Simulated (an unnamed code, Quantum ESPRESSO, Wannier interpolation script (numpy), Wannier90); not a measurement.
# MnAu: anomalous Hall and Nernst conductivities from Wannier functions, part 3 of 3

How large a transverse current does the Berry curvature of MnAu drive, and how does it follow the filling?

Quantum ESPRESSO and Wannier90; PBE, plane waves, spinors with spin–orbit coupling; Wannier interpolation.

So far. Step 2 (Self-consistent run): The run ends ferromagnetic, in the typed pattern.

**9. Sums over the zone**

Level of this step: Wannier interpolation of PBE plane-wave DFT on spinors with spin-orbit coupling, PseudoDojo norm-conserving fully relativistic potentials; rigid bands, intrinsic parts; majority spin along the axis (Wannier interpolation script (numpy)).

Now the model is summed over the zone. Several meshes show the convergence; the finer ones use the symmetry of the state to skip equivalent points.

A script takes Wannier90's subspace and gauge as they are, with no iterations of its own, and reads the exact spin matrices. Pairs of states closer than 0.02 eV are damped in the spin and orbital sums (the key broadening serves the optics alone). Meshes are rounded to multiples of the Wannier mesh, and the results are averaged over the point group, which imposes its zeros and equalities. The key l_leaves_out drops the listed p shells from the orbital operator. Vectors are given as (σ_yz, σ_zx, σ_xy). The axis is that of the majority spin, which the programs print as a positive magnetization (up less down electrons); the magnetic moment of electrons points against their spin, so papers that count along it give the other sign.

The input, berry.in:

```
seed = w
model = wannier90
reduce_mesh = true
fermi_energy = 17.53857
temperature = 300
threads = 2
electrons = 18
moments = -0.000 -0.000 4.061  0.000 -0.000 0.132
meshes = 20 20 20  44 44 44  64 64 64
outer_window = 8.03 56.47
frozen_window = 8.03 20.54
l_leaves_out = 2 5  # p shells of the metals
broadening = 0.05
plane = -0.5 -0.5 -0.0  1 0 0  0 1 0
plane_points = 61
node_window = 0.2
node_mesh = 14
```

The run is started by

```bash
> python berry.py berry.in
```

The log of the run:

```text
Wannier interpolation of Berry-phase quantities

 bands 74, functions 36, k-points 64 (4 4 4), neighbours 6
 states in the outer window: 65 to 73; frozen: 20 to 25
 subspace: Omega_I = 25.1696 A^2 [...]; least singular value of the projections 2.03e-01; [...]; share on the trial orbitals 0.9901
 total spread 30.8587 A^2
   n      centre (A)                     spread (A^2)
   1    0.9522    1.6009    1.5997     0.9293
   2    0.9035    1.6045    1.6059     0.9709
   3    1.6000    1.6022    2.2557     0.9299
   4    1.6020    1.6049    0.9033     0.9709
   5    2.2557    1.6060    1.6072     0.9294
   6    2.3043    1.6035    1.6022     0.9709
[...]
sums are averaged over 16 operations of the point group (8 with time reversal)
 Fermi level of the model for 18 electrons at 300 K: 17.5243 eV (-14 meV from the typed one)
 model ready after 6 s

 anomalous Hall conductivity at the Fermi level (S/cm)
   mesh            T = 0: yz          zx          xy    |  T: yz          zx          xy       seconds   points summed
   20   20   20          0.0         0.0      -211.0  |         0.0         0.0      -200.7       9.5      8000
   44   44   44          0.0         0.0      -374.5  |         0.0         0.0      -227.6       9.6      8064
   64   64   64          0.0         0.0      -236.4  |         0.0         0.0      -246.5      30.2     25920
 mesh 20 20 20: spin Hall z:xy x:yz y:zx     116.7     385.6     -86.7; orbital     720.2     799.4     765.6; Nernst   0.000   0.000  -1.276
 mesh 44 44 44: spin Hall z:xy x:yz y:zx      81.0     249.8    -138.8; orbital     726.4     787.6     756.4; Nernst   0.000   0.000   0.406
 mesh 64 64 64: spin Hall z:xy x:yz y:zx     107.9     225.4    -116.9; orbital     717.9     796.3     761.0; Nernst   0.000   0.000  -0.570
 largest part removed by the averaging on the shifted mesh 20 20 20 (noise of model and mesh): ahc 41, shc 97, ohc 21

 at the Fermi level, T = 300 K: states below 18.000, density of states 1.028 /eV a cell
 anomalous Nernst conductivity yz zx xy (A/(m K)):     0.000     0.000    -0.570
 plasma energies xx yy zz (eV):    6.886    6.886    6.972
 spin moment of the model (muB):    0.000    0.000    4.188
 orbital moment about the atoms (muB):   0.0000   0.0000   0.0329
 spin Hall conductivity ((hbar/e) S/cm); rows current, columns field
   x         0.0        0.0        0.0
             0.0        0.0      225.4
             0.0      116.9        0.0
   y         0.0        0.0     -225.4
             0.0        0.0        0.0
          -116.9        0.0        0.0
   z         0.0      107.9        0.0
          -107.9        0.0        0.0
             0.0        0.0        0.0
 orbital (atom-centred) Hall conductivity ((hbar/e) S/cm); rows current, columns field
   x         0.0        0.0        0.0
             0.0        0.0      796.3
             0.0     -761.0        0.0
   y         0.0        0.0     -796.3
             0.0        0.0        0.0
           761.0        0.0        0.0
   z         0.0      717.9        0.0
          -717.9        0.0        0.0
             0.0        0.0        0.0
[...]
curvature map on 61 x 61 points: largest |Omega| x y z (A^2)        0.5        0.5       72.5

 touching points of neighbouring bands within 0.2 eV: 12 found (4 s; the search isn't exhaustive)
    k (fractional)              lower band  E-EF (eV)  Chern number
   0.3339   0.3348   0.3527       18      -0.037 line or unresolved
   0.3412  -0.3257   0.3544       18      -0.037       +1
  -0.3449   0.3211   0.3550       18      -0.038       +1
   0.3753  -0.3747   0.2645       18      -0.068 line or unresolved
  -0.3814   0.3813   0.2489       18      -0.086 line or unresolved
   0.4015   0.4071   0.0000       19      -0.031 line or unresolved
   0.4072   0.4013   0.0000       19      -0.030 line or unresolved
   0.3808   0.3748  -0.2580       18      -0.074 line or unresolved
   0.3497   0.3144  -0.3565       18      -0.040       -1
   0.3586   0.1671   0.5000       18       0.040 line or unresolved
   0.1996   0.3342  -0.5000       18       0.128 line or unresolved
  -0.3952  -0.4086   0.0000       19      -0.005 line or unresolved

 done after 64 s
```

The job ended after 65 s (2 threads of Arm Neoverse V2, shared host; peak memory 0.36 GiB).

The model follows the run's bands within 1.5 eV of the Fermi energy to 26 meV r.m.s. and 171 meV at worst, inside the 50 and 400 meV that were set as limits.

On the meshes from coarse to fine the Hall conductivity along the spin axis at 300 K reads -201, -228 and -246 S/cm. The last step changes it by about 8 %, in the same direction as the step before and not much less, so it is still drifting.

On the meshes from coarse to fine the spin Hall component z:xy at 300 K reads 117, 81 and 108 (hbar/e) S/cm. The last step changes it by about 25 %, so the sum is not converged.

T = 300 K, mesh [64, 64, 64]. Table of anomalous Hall conductivity, xy by shift of the Fermi energy, zero at the neutral filling:

```tsv
shift of the Fermi energy (eV)	anomalous Hall conductivity, xy (S/cm)
-1.50	168
-1.40	376
-1.30	627
-1.20	442
-1.10	162
-1.00	10.2
-0.90	-72.1
-0.80	-196
-0.65	-269
-0.55	-318
-0.45	-362
-0.35	-420
-0.25	-456
-0.15	-398
-0.05	-277
0.00	-246
0.05	-204
0.15	-126
0.25	-184
0.35	-288
0.45	-269
0.55	-228
0.65	-318
0.80	-404
0.90	-100
1.00	167
1.10	457
1.20	201
1.30	142
1.40	317
1.50	66.8
```

T = 300 K, mesh [64, 64, 64]. Table of spin Hall conductivity, z:xy by shift of the Fermi energy, zero at the neutral filling:

```tsv
shift of the Fermi energy (eV)	spin Hall conductivity, z:xy ((hbar/e) S/cm)
-1.50	514
-1.35	462
-1.20	404
-1.05	408
-0.95	429
-0.80	382
-0.65	302
-0.50	228
-0.35	157
-0.20	126
-0.05	108
0.00	108
0.05	112
0.20	162
0.35	266
0.50	263
0.65	161
0.80	-50.7
0.95	-26.6
1.05	53.6
1.20	41.3
1.35	4.5
1.50	12.9
```

Sign(Ω) log10(1 + |Ω|/Å²), Ω along z of the filled states over k along [1.0, 0.0, 0.0] and k along [0.0, 1.0, 0.0].

Values, 12 rows by 16 columns, each cell a mean:
```
-0.35  0.13  0.44  0.13 -0.02 -0.07 -0.09 -0.10 -0.10 -0.09 -0.07 -0.02  0.13  0.44  0.13 -0.35
 0.39  0.77  1.18  0.43  0.05 -0.12 -0.19 -0.22 -0.22 -0.19 -0.12  0.05  0.43  1.18  0.77  0.39
 0.15  0.35  0.71  0.31  0.05 -0.05 -0.09 -0.09 -0.09 -0.09 -0.05  0.05  0.31  0.71  0.35  0.15
-0.03 -0.02  0.07  0.01  0.00  0.01  0.03  0.05  0.05  0.03  0.01  0.00  0.01  0.06 -0.03 -0.03
-0.08 -0.13 -0.19 -0.03  0.02  0.03  0.03  0.04  0.04  0.03  0.03  0.02 -0.03 -0.19 -0.13 -0.08
-0.09 -0.14 -0.28 -0.02  0.04  0.04  0.04  0.04  0.04  0.04  0.04  0.04 -0.02 -0.28 -0.14 -0.09
-0.09 -0.14 -0.28 -0.02  0.04  0.04  0.04  0.04  0.03  0.04  0.04  0.04 -0.02 -0.28 -0.14 -0.09
-0.08 -0.13 -0.19 -0.03  0.02  0.03  0.03  0.04  0.04  0.03  0.03  0.02 -0.03 -0.19 -0.13 -0.08
-0.03 -0.02  0.07  0.01  0.00  0.01  0.03  0.05  0.05  0.03  0.01  0.00  0.01  0.06 -0.02 -0.03
 0.15  0.35  0.71  0.31  0.05 -0.06 -0.09 -0.09 -0.09 -0.09 -0.06  0.05  0.31  0.71  0.35  0.15
 0.39  0.77  1.18  0.43  0.05 -0.12 -0.19 -0.22 -0.22 -0.19 -0.12  0.05  0.43  1.18  0.77  0.39
-0.36  0.13  0.44  0.13 -0.02 -0.07 -0.09 -0.10 -0.10 -0.09 -0.07 -0.02  0.12  0.44  0.13 -0.36
```
Columns: k along [1.0, 0.0, 0.0] from -0.5 to 0.5; rows upwards: k along [0.0, 1.0, 0.0] from -0.5 to 0.5.

Touching points found near the Fermi energy:

```tsv
k1	k2	k3	lower band of the model	E - EF (eV)	Chern number (0: line or unresolved)
0.3339	0.3348	0.3527	18	-0.037	0
0.3412	-0.3257	0.3544	18	-0.037	1
-0.3449	0.3211	0.355	18	-0.038	1
0.3753	-0.3747	0.2645	18	-0.068	0
-0.3814	0.3813	0.2489	18	-0.086	0
0.4015	0.4071	0	19	-0.031	0
0.4072	0.4013	0	19	-0.03	0
0.3808	0.3748	-0.258	18	-0.074	0
0.3497	0.3144	-0.3565	18	-0.04	-1
0.3586	0.1671	0.5	18	0.04	0
0.1996	0.3342	-0.5	18	0.128	0
-0.3952	-0.4086	0	19	-0.005	0
```

**10. Spin Hall conductivity by postw90**

postw90 gives one component by its own formula, as a check of size and sign.

The input, w.win:

```
(the same file with)
berry = true
berry_task = shc
shc_method = qiao
berry_kmesh = 12 12 12
shc_alpha = 1
shc_beta = 2
shc_gamma = 3
kubo_adpt_smr = false
kubo_smr_fixed_en_width = 0.05
fermi_energy_min = 16.5386
fermi_energy_max = 18.5386
fermi_energy_step = 0.1
```

The run is started by

```bash
> OMP_NUM_THREADS=1 mpirun -n 2 postw90.x w > shc.out
```

The log of the run:

```text
[excerpt: banners, tables of k-points and intermediate centres left out]
                                    SYSTEM
                                    ------
                              Lattice Vectors (Ang)
                    a_1     3.207758   0.000000   0.000000
                    a_2     0.000000   3.207758   0.000000
                    a_3     0.000000   0.000000   3.207758
                   Unit Cell Volume:      33.00691  (Ang^3)
                        Reciprocal-Space Vectors (Ang^-1)
                    b_1     1.958747   0.000000   0.000000
                    b_2     0.000000   1.958747   0.000000
                    b_3     0.000000   0.000000   1.958747
 *----------------------------------------------------------------------------*
 |   Site       Fractional Coordinate          Cartesian Coordinate (Ang)     |
 +----------------------------------------------------------------------------+
 | mn   1   0.50000   0.50000   0.50000   |    1.60388   1.60388   1.60388    |
 | au   1   0.00000   0.00000   0.00000   |    0.00000   0.00000   0.00000    |
 *----------------------------------------------------------------------------*
 *-------------------------------- POSTW90 -----------------------------------*
 |  Number of Wannier Functions               :                36             |
 |  Number of electrons per state             :                 1             |
 |  Scissor shift applied to conduction bands :             0.000             |
 |  Number of valence bands                   :       not defined             |
 |  Fermi energy     :      21 steps from   16.539 to   18.539 eV             |
 |  Output verbosity (1=low, 5=high)          :                 1             |
 |  Timing Level (1=low, 5=high)              :                 1             |
[... cut ...]
 +----------------------------------------------------------------------------+
 | Completeness relation is fully satisfied [Eq. (B1), PRB 56, 12847 (1997)]  |
 +----------------------------------------------------------------------------+
 |                  b_k Vectors (Ang^-1) and Weights (Ang^2)                  |
 |                  ----------------------------------------                  |
 |            No.         b_k(x)      b_k(y)      b_k(z)        w_b           |
 |            ---        --------------------------------     --------        |
 +----------------------------------------------------------------------------+
 |                           b_k Directions (Ang^-1)                          |
 |                           -----------------------                          |
 |            No.           x           y           z                         |
 |            ---        --------------------------------                     |
 +----------------------------------------------------------------------------+
 Reading restart information from file w.chk :
 written on   at 19:34:29 ... done
 Reading overlaps from w.mmn in get_AA_R
 Reading spin matrices from w.spn in get_SS_R : Created
 Reading spin matrices from w.spn in get_SHC_R : Created
 Reading overlaps from w.mmn in get_SHC_R
 Properties calculated in module  b e r r y
   * Spin Hall Conductivity
     Qiao's SHC (Phys.Rev.B 98.214402)
     Fermi energy scan
 Calculation started
   k-points       wall      diff
 Interpolation grid: 12 12 12
 Using fixed smearing
       fixed smearing width    0.050 eV
 Output data files related to Spin Hall conductivity:
   * w-shc-fermiscan.dat
 All done: postw90 exiting
```

T = 0 K, mesh [12, 12, 12]. Table of spin Hall conductivity, z:xy by shift of the Fermi energy, zero at the Fermi energy typed for the model:

```tsv
shift of the Fermi energy (eV)	spin Hall conductivity, z:xy ((hbar/e) S/cm)
-1.000	531
-0.900	364
-0.800	287
-0.700	180
-0.600	294
-0.500	132
-0.400	168
-0.300	255
-0.200	-17.2
-0.100	45.7
0.000	55.6
0.100	381
0.200	244
0.300	192
0.400	304
0.500	181
0.600	59.2
0.700	118
0.800	-100
0.900	-26.3
1.000	-81.1
```

The scan is centred on the Fermi energy typed for the model. At zero temperature and on this coarse mesh it is a rough check: at zero shift it gives 55.6, and the dense sum at 300 K gave 108 for this component. The two also damp close pairs of states differently (0.05 and 0.02 eV), which matters where spin–orbit splittings are that small.

**11. A check by hand**

The volume an atom is 16.50 Å³, and its cube root, d = 2.55 Å, serves as a length scale. One conductance quantum over that length gives (e²/h)/d = 3.874×10⁻⁵ S / 2.55×10⁻⁸ cm = 1519 S/cm. The computed -246 S/cm is -0.16 of that. For a sample with a resistivity of 50 μΩ cm (σ = 2×10⁴ S/cm, a value assumed for the example) the Hall angle would be -246/20000 = -1.2 %.

**12. What came out**

| Quantity | Value |
| --- | --- |
| state | ferromagnetic |
| anomalous Hall conductivity at 300 K (yz, zx, xy) | 0, 0, -246 S/cm |
| anomalous Nernst conductivity at 300 K | 0, 0, -0.57 A/(m K), in doubt |
| spin Hall conductivity z:xy (spin:current,field) at 300 K | 108 (hbar/e) S/cm |
| Wannier functions | 36, miss along the path 26 meV r.m.s. near the Fermi energy |

At 300 K the intrinsic Hall conductivity along the spin axis is -246 S/cm. The spin Hall conductivity z:xy is 108 (hbar/e) S/cm (in doubt, see below). Within ±1.0 eV this spin Hall component is largest in size, about 429, with the Fermi energy shifted by -0.95 eV, and it changes sign in that range; away from zero shift the mesh wasn't checked. In doubt: the Nernst value (not converged in the mesh) and the spin Hall value (not converged in the mesh; on the coarsest mesh the averaging over the point group removed a part that isn't small against it). A shift of the Fermi energy by ±0.1 eV moves the largest component between -309 and -165 S/cm, so doping, disorder or another functional can change it much. The curvature on the map reaches about 72 Å². The search found 3 touching points with a Chern number within 0.2 eV of the Fermi energy; their charges sum to +1, so the list is not whole. In the results only the spin Hall component with the spin along the moments is given; where spin–orbit splittings are small, it also hangs on the damping of close pairs (0.02 eV here). Only the intrinsic part is computed; wherever there are carriers, scattering adds side-jump and skew parts of either sign. The typed magnetic state was kept; it was not shown to be the lowest, and a real sample may order otherwise. The cell comes from a database of computed structures and need not be a phase that has been made.

[Logs and program files are shortened in this print: banners, set-up blocks, solver, clock and traceback lines can be left out without a mark of their own.]

[Logs are printed without paths, hosts, clocks, repeated set-up lines and the standing remarks that a program may print on its own settings, such as how far it seeks lower states.]

[Hosts, paths, dates, database ids (printed as entryN), source tags and the programs' standing remarks are cut or masked in the printed files.]

[Where a cell is said to come from a database of computed structures, the database is the Materials Project.]

[Lattice constants of own cells that a recipe calls measured were typed without a cited source.]

[This study's Quantum ESPRESSO runs used version 7.5.]
